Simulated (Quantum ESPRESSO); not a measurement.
# Carriers in BeSe, part 2 of 5

Aim: where do the bands of BeSe have their extrema, how heavy are electrons and holes, and what Seebeck coefficient follows?

Quantum ESPRESSO 7.5; DFT LDA, scalar-relativistic, plane waves, GBRV ultrasoft pseudopotentials.

So far, gap on the ground-state mesh (eV): step 2 (a first look on a coarse mesh) 2.37.

The database entry behind the starting cell differs from later determinations by our own check (about 1.3 % short), so it need not match the best structure at ambient conditions.

**3. Relaxing the structure**

Gaps and masses hang on the geometry, which is therefore relaxed at this level first.

Contents of relax.in:

```
&control
   calculation = 'vc-relax'
   prefix = 'x'
   outdir = './tmp'
   pseudo_dir = './pseudo'
   tprnfor = .true.
   tstress = .true.
   forc_conv_thr = 2.0d-05
   etot_conv_thr = 1.0d-07
   nstep = 40
/
&system
   ibrav = 0
   nat = 2
   ntyp = 2
   ecutwfc = 45.0
   ecutrho = 270.0
   occupations = 'fixed'
   nbnd = 7
/
&electrons
   conv_thr = 1.0d-11
   mixing_beta = 0.7
   electron_maxstep = 100
/
&ions
/
&cell
   press_conv_thr = 0.1
/
ATOMIC_SPECIES
 Be      9.0122  Be.upf
 Se     78.9710  Se.upf
CELL_PARAMETERS angstrom
     0.000000000    2.535000000    2.535000000
     2.535000000    0.000000000    2.535000000
     2.535000000    2.535000000    0.000000000
ATOMIC_POSITIONS crystal
 Be     0.000000000   0.000000000   0.000000000
 Se     0.250000000   0.250000000   0.250000000
K_POINTS automatic
 8 8 8 0 0 0
```

The run is started by

```bash
$ OMP_NUM_THREADS=1 mpirun -n 4 pw.x -nk 4 -in relax.in > relax.out
```

Output:

```text
[banner, memory and clock lines left out]
Program PWSCF v.7.5

     Message from routine setup:
     using ibrav=0 with symmetry is DISCOURAGED, use correct ibrav instead

     G-vector sticks info

     bravais-lattice index     =            0
     lattice parameter (alat)  =       6.7747  a.u.
     unit-cell volume          =     219.8672 (a.u.)^3
     number of atoms/cell      =            2
     number of atomic types    =            2
     number of electrons       =        10.00
     number of Kohn-Sham states=            7
     kinetic-energy cutoff     =      45.0000  Ry
     charge density cutoff     =     270.0000  Ry
     scf convergence threshold =      1.0E-11
     mixing beta               =       0.7000
     number of iterations used =            8  plain     mixing
     energy convergence thresh.=      1.0E-07
     force convergence thresh. =      2.0E-05
     press convergence thresh. =      1.0E-01
     Exchange-correlation= SLA  PZ   NOGX NOGC
                           (   1   1   0   0   0   0   0)
     nstep                     =           40

     celldm(1)=   6.774727  celldm(2)=   0.000000  celldm(3)=   0.000000
     celldm(4)=   0.000000  celldm(5)=   0.000000  celldm(6)=   0.000000

     crystal axes: (cart. coord. in units of alat)
               a(1) = (   0.000000   0.707107   0.707107 )
               a(2) = (   0.707107   0.000000   0.707107 )
               a(3) = (   0.707107   0.707107   0.000000 )

     reciprocal axes: (cart. coord. in units 2 pi/alat)
               b(1) = ( -0.707107  0.707107  0.707107 )
               b(2) = (  0.707107 -0.707107  0.707107 )
               b(3) = (  0.707107  0.707107 -0.707107 )

     PseudoPot. # 1 for Be read from file:
     ./pseudo/Be.upf
     Pseudo is Ultrasoft, Zval =  4.0
     Using radial grid of  769 points,  6 beta functions with:
                l(1) =   0
                l(2) =   0
                l(3) =   0
                l(4) =   1
                l(5) =   1
                l(6) =   2
     Q(r) pseudized with 10 coefficients,  rinner =    1.000   1.000   1.000
                                                       1.000   1.000

     PseudoPot. # 2 for Se read from file:
     ./pseudo/Se.upf
     Pseudo is Ultrasoft + core correction, Zval =  6.0
     Using radial grid of  877 points,  6 beta functions with:
                l(1) =   0
                l(2) =   0
                l(3) =   1
                l(4) =   1
                l(5) =   2
                l(6) =   2
     Q(r) pseudized with  8 coefficients,  rinner =    1.300   1.300   1.300
                                                       1.300   1.300

     atomic species   valence    mass     pseudopotential
     Be                4.00     9.01220     Be( 1.00)
     Se                6.00    78.97100     Se( 1.00)

     24 Sym. Ops. (no inversion) found

   Cartesian axes

     site n.     atom                  positions (alat units)
         1        Be     tau(   1) = (   0.0000000   0.0000000   0.0000000  )
         2        Se     tau(   2) = (   0.3535534   0.3535534   0.3535534  )

     number of k points=    29
                       cart. coord. in units 2pi/alat
        k(    1) = (   0.0000000   0.0000000   0.0000000), wk =   0.0039062
        k(    2) = (   0.0883883   0.0883883  -0.0883883), wk =   0.0312500
        k(    3) = (   0.1767767   0.1767767  -0.1767767), wk =   0.0312500
        k(    4) = (   0.2651650   0.2651650  -0.2651650), wk =   0.0312500
        k(    5) = (  -0.3535534  -0.3535534   0.3535534), wk =   0.0156250
        k(    6) = (   0.1767767   0.0000000   0.0000000), wk =   0.0234375
        k(    7) = (   0.2651650   0.0883883  -0.0883883), wk =   0.0937500
        k(    8) = (   0.3535534   0.1767767  -0.1767767), wk =   0.0937500
        k(    9) = (  -0.2651650  -0.4419417   0.4419417), wk =   0.0937500
        k(   10) = (  -0.1767767  -0.3535534   0.3535534), wk =   0.0937500
        k(   11) = (  -0.0883883  -0.2651650   0.2651650), wk =   0.0937500
        k(   12) = (   0.0000000  -0.1767767   0.1767767), wk =   0.0468750
        k(   13) = (   0.3535534   0.0000000   0.0000000), wk =   0.0234375
        k(   14) = (   0.4419417   0.0883883  -0.0883883), wk =   0.0937500
        k(   15) = (  -0.1767767  -0.5303301   0.5303301), wk =   0.0937500
        k(   16) = (  -0.0883883  -0.4419417   0.4419417), wk =   0.0937500
[...]
Dense  grid:    16457 G-vectors     FFT dimensions: (  36,  36,  36)

     Smooth grid:     8873 G-vectors     FFT dimensions: (  30,  30,  30)

     Initial potential from superposition of free atoms

     starting charge       9.9998, renormalised to      10.0000
     Starting wfcs are    9 randomized atomic wfcs

     per-process dynamical memory:    20.7 Mb

     Self-consistent Calculation

     iteration #  1     ecut=    45.00 Ry     beta= 0.70
     Davidson diagonalization with overlap
     ethr =  1.00E-02,  avg # of iterations =  2.9

     Threshold (ethr) on eigenvalues was too large:
     Diagonalizing with lowered threshold

     Davidson diagonalization with overlap
     ethr =  3.49E-04,  avg # of iterations =  2.0

     total energy              =     -71.30017175 Ry
     estimated scf accuracy    <       0.03679420 Ry

     iteration #  2     ecut=    45.00 Ry     beta= 0.70
     Davidson diagonalization with overlap
     ethr =  3.68E-04,  avg # of iterations =  1.1

     total energy              =     -71.30252598 Ry
     estimated scf accuracy    <       0.00093019 Ry

     iteration #  3     ecut=    45.00 Ry     beta= 0.70
     Davidson diagonalization with overlap
     ethr =  9.30E-06,  avg # of iterations =  5.8

     total energy              =     -71.30271397 Ry
     estimated scf accuracy    <       0.00003763 Ry

     iteration #  4     ecut=    45.00 Ry     beta= 0.70
     Davidson diagonalization with overlap
     ethr =  3.76E-07,  avg # of iterations =  5.1

     total energy              =     -71.30273962 Ry
     estimated scf accuracy    <       0.00000306 Ry

     iteration #  5     ecut=    45.00 Ry     beta= 0.70
     Davidson diagonalization with overlap
     ethr =  3.06E-08,  avg # of iterations =  4.2

     total energy              =     -71.30274184 Ry
     estimated scf accuracy    <       0.00000004 Ry

     iteration #  6     ecut=    45.00 Ry     beta= 0.70
     Davidson diagonalization with overlap
     ethr =  3.91E-10,  avg # of iterations =  8.7

     total energy              =     -71.30274203 Ry
     estimated scf accuracy    <          3.4E-09 Ry

     iteration #  7     ecut=    45.00 Ry     beta= 0.70
[...]
b(3) = (  0.705079  0.705079 -0.705079 )

     PseudoPot. # 1 for Be read from file:
     ./pseudo/Be.upf
     Pseudo is Ultrasoft, Zval =  4.0
     Using radial grid of  769 points,  6 beta functions with:
                l(1) =   0
                l(2) =   0
                l(3) =   0
                l(4) =   1
                l(5) =   1
                l(6) =   2
     Q(r) pseudized with 10 coefficients,  rinner =    1.000   1.000   1.000
                                                       1.000   1.000

     PseudoPot. # 2 for Se read from file:
     ./pseudo/Se.upf
     Pseudo is Ultrasoft + core correction, Zval =  6.0
     Using radial grid of  877 points,  6 beta functions with:
                l(1) =   0
                l(2) =   0
                l(3) =   1
                l(4) =   1
                l(5) =   2
                l(6) =   2
     Q(r) pseudized with  8 coefficients,  rinner =    1.300   1.300   1.300
                                                       1.300   1.300

     atomic species   valence    mass     pseudopotential
     Be                4.00     9.01220     Be( 1.00)
     Se                6.00    78.97100     Se( 1.00)

     24 Sym. Ops. (no inversion) found

   Cartesian axes

     site n.     atom                  positions (alat units)
         1        Be     tau(   1) = (  -0.0000000  -0.0000000  -0.0000000  )
         2        Se     tau(   2) = (   0.3545702   0.3545702   0.3545702  )

     number of k points=    29
                       cart. coord. in units 2pi/alat
[...]
k(   22) = (   0.3525395   0.1762698   0.0000000), wk =   0.0937500
        k(   23) = (  -0.2644047  -0.4406744   0.6169442), wk =   0.1875000
        k(   24) = (  -0.1762698  -0.3525395   0.5288093), wk =   0.0937500
        k(   25) = (  -0.1762698  -0.5288093   0.7050791), wk =   0.0937500
        k(   26) = (  -0.0881349  -0.4406744   0.6169442), wk =   0.1875000
        k(   27) = (   0.0000000  -0.3525395   0.5288093), wk =   0.0937500
        k(   28) = (  -0.7050791   0.1762698  -0.0000000), wk =   0.0468750
        k(   29) = (  -0.7050791   0.3525395  -0.0000000), wk =   0.0234375

     Dense  grid:    16529 G-vectors     FFT dimensions: (  36,  36,  36)

     Smooth grid:     9185 G-vectors     FFT dimensions: (  30,  30,  30)

     Initial potential from superposition of free atoms

     starting charge       9.9998, renormalised to      10.0000
     Starting wfcs are    9 randomized atomic wfcs

     per-process dynamical memory:    34.0 Mb

     Self-consistent Calculation

[...]
total energy              =     -71.30278431 Ry
[...]
iteration #  4     ecut=    45.00 Ry     beta= 0.70
     Davidson diagonalization with overlap
     ethr =  5.26E-07,  avg # of iterations =  2.5

     total energy              =     -71.30279376 Ry
     estimated scf accuracy    <       0.00000363 Ry

     iteration #  5     ecut=    45.00 Ry     beta= 0.70
     Davidson diagonalization with overlap
     ethr =  3.63E-08,  avg # of iterations =  2.9

     total energy              =     -71.30279493 Ry
     estimated scf accuracy    <       0.00000013 Ry

     iteration #  6     ecut=    45.00 Ry     beta= 0.70
     Davidson diagonalization with overlap
     ethr =  1.28E-09,  avg # of iterations =  6.4

     total energy              =     -71.30279523 Ry
     estimated scf accuracy    <       0.00000003 Ry

     iteration #  7     ecut=    45.00 Ry     beta= 0.70
     Davidson diagonalization with overlap
     ethr =  2.76E-10,  avg # of iterations =  2.5

     total energy              =     -71.30279524 Ry
     estimated scf accuracy    <          1.2E-09 Ry

     iteration #  8     ecut=    45.00 Ry     beta= 0.70
     Davidson diagonalization with overlap
     ethr =  1.24E-11,  avg # of iterations =  4.6

     total energy              =     -71.30279524 Ry
     estimated scf accuracy    <          5.0E-12 Ry

     iteration #  9     ecut=    45.00 Ry     beta= 0.70
     Davidson diagonalization with overlap
     ethr =  1.00E-13,  avg # of iterations =  9.5

     total energy              =     -71.30279524 Ry
     estimated scf accuracy    <          2.0E-12 Ry

     iteration # 10     ecut=    45.00 Ry     beta= 0.70
     Davidson diagonalization with overlap
     ethr =  1.00E-13,  avg # of iterations =  1.1

     total energy              =     -71.30279524 Ry
     estimated scf accuracy    <          1.7E-13 Ry

     iteration # 11     ecut=    45.00 Ry     beta= 0.70
     Davidson diagonalization with overlap
     ethr =  1.00E-13,  avg # of iterations =  1.0

     End of self-consistent calculation

          k = 0.0000 0.0000 0.0000 (  1139 PWs)   bands (ev):

[...]
k = 0.1763 0.1763-0.1763 (  1131 PWs)   bands (ev):

[...]
k = 0.2644 0.2644-0.2644 (  1143 PWs)   bands (ev):

[...]
k = 0.1763 0.0000-0.0000 (  1151 PWs)   bands (ev):

[...]
k = 0.2644 0.0881-0.0881 (  1130 PWs)   bands (ev):

[...]
k = 0.3525 0.1763-0.1763 (  1119 PWs)   bands (ev):

[...]
k = 0.3525 0.0000-0.0000 (  1118 PWs)   bands (ev):

[...]
k = 0.4407 0.0881-0.0881 (  1128 PWs)   bands (ev):

[...]
k =-0.0000-0.3525 0.3525 (  1125 PWs)   bands (ev):

[...]
k = 0.5288 0.0000-0.0000 (  1126 PWs)   bands (ev):

[...]
k =-0.0881-0.6169 0.6169 (  1131 PWs)   bands (ev):

[...]
k =-0.0000-0.5288 0.5288 (  1136 PWs)   bands (ev):

[...]
k =-0.7051-0.0000 0.0000 (  1138 PWs)   bands (ev):

[...]
k = 0.3525 0.1763 0.0000 (  1117 PWs)   bands (ev):

   -92.2813  -7.5177   1.7989   3.2891   4.3625  10.3029  12.0240

          k =-0.2644-0.4407 0.6169 (  1133 PWs)   bands (ev):

   -92.2814  -7.0419   0.6830   2.7226   3.8690  10.8021  11.6400

          k =-0.1763-0.3525 0.5288 (  1128 PWs)   bands (ev):

   -92.2813  -6.8086   0.1646   2.6149   3.6180  10.9697  11.3309

          k =-0.1763-0.5288 0.7051 (  1129 PWs)   bands (ev):

   -92.2813  -6.8670   0.9025   2.5382   3.0284   9.5856  11.1394

          k =-0.0881-0.4407 0.6169 (  1133 PWs)   bands (ev):

   -92.2813  -6.6219   0.7260   1.7634   2.8381  10.2415  12.5243

          k = 0.0000-0.3525 0.5288 (  1126 PWs)   bands (ev):

   -92.2813  -6.7055   0.7958   1.6071   3.2358  10.8504  12.3644

          k =-0.7051 0.1763-0.0000 (  1134 PWs)   bands (ev):

   -92.2813  -6.5486   0.5893   2.2926   2.4127   9.2428  10.7903

          k =-0.7051 0.3525-0.0000 (  1124 PWs)   bands (ev):

   -92.2813  -6.5283   1.0859   1.5652   2.0962  11.6571  12.7106

     highest occupied, lowest unoccupied level (ev):     5.5964    7.9881

!    total energy              =     -71.30279524 Ry
     estimated scf accuracy    <          9.8E-15 Ry

     The total energy is the sum of the following terms:
     one-electron contribution =     -15.95432051 Ry
     hartree contribution      =       7.66133778 Ry
     xc contribution           =     -34.19087338 Ry
     ewald contribution        =     -28.81893912 Ry

     convergence has been achieved in  11 iterations

     Forces acting on atoms (cartesian axes, Ry/au):

     atom    1 type  1   force =    -0.00000000    0.00000000    0.00000000
     atom    2 type  2   force =     0.00000000   -0.00000000    0.00000000

     Total force =     0.000000     Total SCF correction =     0.000000

     Computing stress (Cartesian axis) and pressure

          total   stress  (Ry/bohr**3)                   (kbar)     P=        0.04
   0.00000025  -0.00000000   0.00000000            0.04       -0.00        0.00
   0.00000000   0.00000025  -0.00000000            0.00        0.04       -0.00
   0.00000000  -0.00000000   0.00000025            0.00       -0.00        0.04

     XML data file, charge density, pseudopotentials, collected wavefunctions
```

It took 10 s on 4 MPI ranks of Arm Neoverse V1, shared host; peak memory 0.08 GiB.

The steps of the relaxation:

| step | energy less that of the first step (eV) | largest force (eV/Å) | volume (Å³) |
| --- | --- | --- | --- |
| 1 | 0.0000 | 0.0000 | 32.58 |
| 2 | -0.0004 | 0.0000 | 32.70 |
| 3 | -0.0006 | 0.0000 | 32.84 |
| 4 | -0.0007 | 0.0000 | 32.86 |
| 5 | -0.0007 | 0.0000 | 32.86 |
| 6 | -0.0007 | 0.0000 | 32.86 |

| conventional cell, symmetrised | before | after | change |
| --- | --- | --- | --- |
| a (Å) | 5.070 | 5.085 | +0.3 % |
| b (Å) | 5.070 | 5.085 | +0.3 % |
| c (Å) | 5.070 | 5.085 | +0.3 % |
| volume (Å³/atom) | 16.29 | 16.43 | +0.9 % |

Final coordinates:

```
CELL_PARAMETERS angstrom
0.00000 2.54229 2.54229
2.54229 0.00000 2.54229
2.54229 2.54229 0.00000
ATOMIC_POSITIONS crystal
Be 0.00000 0.00000 0.00000
Se 0.25000 0.25000 0.25000
```

This step gave:

```
free energy                  : -970.1240 eV
energy per atom              : -485.0620 eV
volume per atom              : 16.43 Å³
pressure                     : 0.004 GPa
gap on the ground-state mesh : 2.392 eV
```

The cell grew by 0.9 % in volume.

[end of part 2 of 5]

[Launcher and loader lines and one remark on files are left out of these logs.]

[Logs are printed without paths, hosts, clocks, repeated set-up lines and the standing remarks that a program may print on its own settings, such as how far it seeks lower states.]

[Hosts, paths, dates, database ids (printed as entryN), source tags and the programs' standing remarks are cut or masked in the printed files.]
